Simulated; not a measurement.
## TiO2 (Rutile, P4_2/mnm): energy less the reference against volume, fitted and tested on a withheld row

System: TiO2 (Rutile, P4_2/mnm), 4 O and 2 Ti in the cell. From the study “TiO2 (Rutile, P4_2/mnm): zone-centre modes under pressure”.

Method: DFT LDA, scalar-relativistic, plane waves, PAW; PAW set soft_1. Settings shared by all rows: cutoff 420 eV. The PAW files were made for PBE; the program adapts parts of them to the functional of the run, but their partial waves stay those of PBE, an approximation that was not tested in this session. Only the zone centre was solved, so an instability at another wavevector cannot show here.

Each row is one cell with its response, relaxed at fixed volume as far as symmetry leaves anything free; energies are extrapolated to zero smearing, and E0 is that at rest; the axis is the Cartesian z axis of the cell; imaginary frequencies occur in the series; shape and atoms are relaxed in each cell where symmetry leaves them free.

The table, with one value held back:

| volume (Å³/atom) | energy less the reference (meV/atom) |
| --- | --- |
| 9.0557 | 93.48 |
| 9.2569 | 57.41 |
| 9.4581 | 30.98 |
| 9.6594 | 13.21 |
| 9.8606 | ? |
| 9.9612 | 0.76 |
| 10.062 | 0.00 |
| 10.263 | 2.93 |
| 10.464 | 11.25 |
| 10.666 | 24.31 |

What energy less the reference should the row at volume = 9.8606 Å³/atom hold? Fit a suitable law to the other rows.

**Law.** Energy against volume follows the Birch–Murnaghan form, which is a polynomial in the Eulerian strain: third order, a cubic in t = (V/9.9612)^(−2/3) − 1. In symbols, E = c0 + c1 t + c2 t² + c3 t³, with energy less the reference in meV/atom.

**Fit.** Least squares on 9 rows gives c0 = 0.80296, c1 = 234.591, c2 = 17468.2 and c3 = 7620.57.

```
volume (Å³/atom)           t  computed     fit  computed − fit
          9.0557    0.065597     93.48  93.508          -0.028
          9.2569      0.0501     57.41  57.360           0.050
          9.4581    0.035154     30.98  30.969           0.011
          9.6594    0.020722     13.21  13.233          -0.023
          9.9612           0      0.76   0.803          -0.043
          10.062  -0.0066898      0.00   0.013          -0.013
          10.263   -0.019702      2.93   2.903           0.027
          10.464   -0.032296     11.25  11.190           0.060
          10.666   -0.044553     24.31  24.351          -0.041
```

The slope vanishes at t = -0.006745, so the minimum lies at V = 9.9612 × (1 + t)^(−3/2) = 10.06 Å³/atom. There B = V d²E/dV² = (4/9)(1 + t)² (d²E/dt²) / V = 242 GPa.

**Prediction.** At volume = 9.8606 Å³/atom, t = 0.00679, so the law predicts 3.204 meV/atom. The computed value is 3.17 meV/atom, 0.034 below the prediction. The row lies between fitted rows, so this is an interpolation. The miss is about equal to the rms residual of the fit, 0.037.

Wall times in the study that this comes from, which may hold more runs than are used here (LDA, TiO2, 6 atoms, cutoff 420 eV), all on 8 threads of Arm Neoverse N1, shared host:

| run | k-mesh | runs | wall time |
| --- | --- | --- | --- |
| cell relaxation | 6×6×10 | 1 | 13 s |
| cell relaxation | 8×8×12 | 10 | 5.9 to 24 s each |
| DFPT phonons and Raman tensors | 8×8×12 | 1 | 8.2 min |
| DFPT phonons | 8×8×12 | 9 | 2.4 to 2.7 min each |

[Logs are printed without paths, hosts, clocks, repeated set-up lines and the standing remarks that a program may print on its own settings, such as how far it seeks lower states.]

[Hosts, paths, dates, database ids (printed as entryN), source tags and the programs' standing remarks are cut or masked in the printed files.]
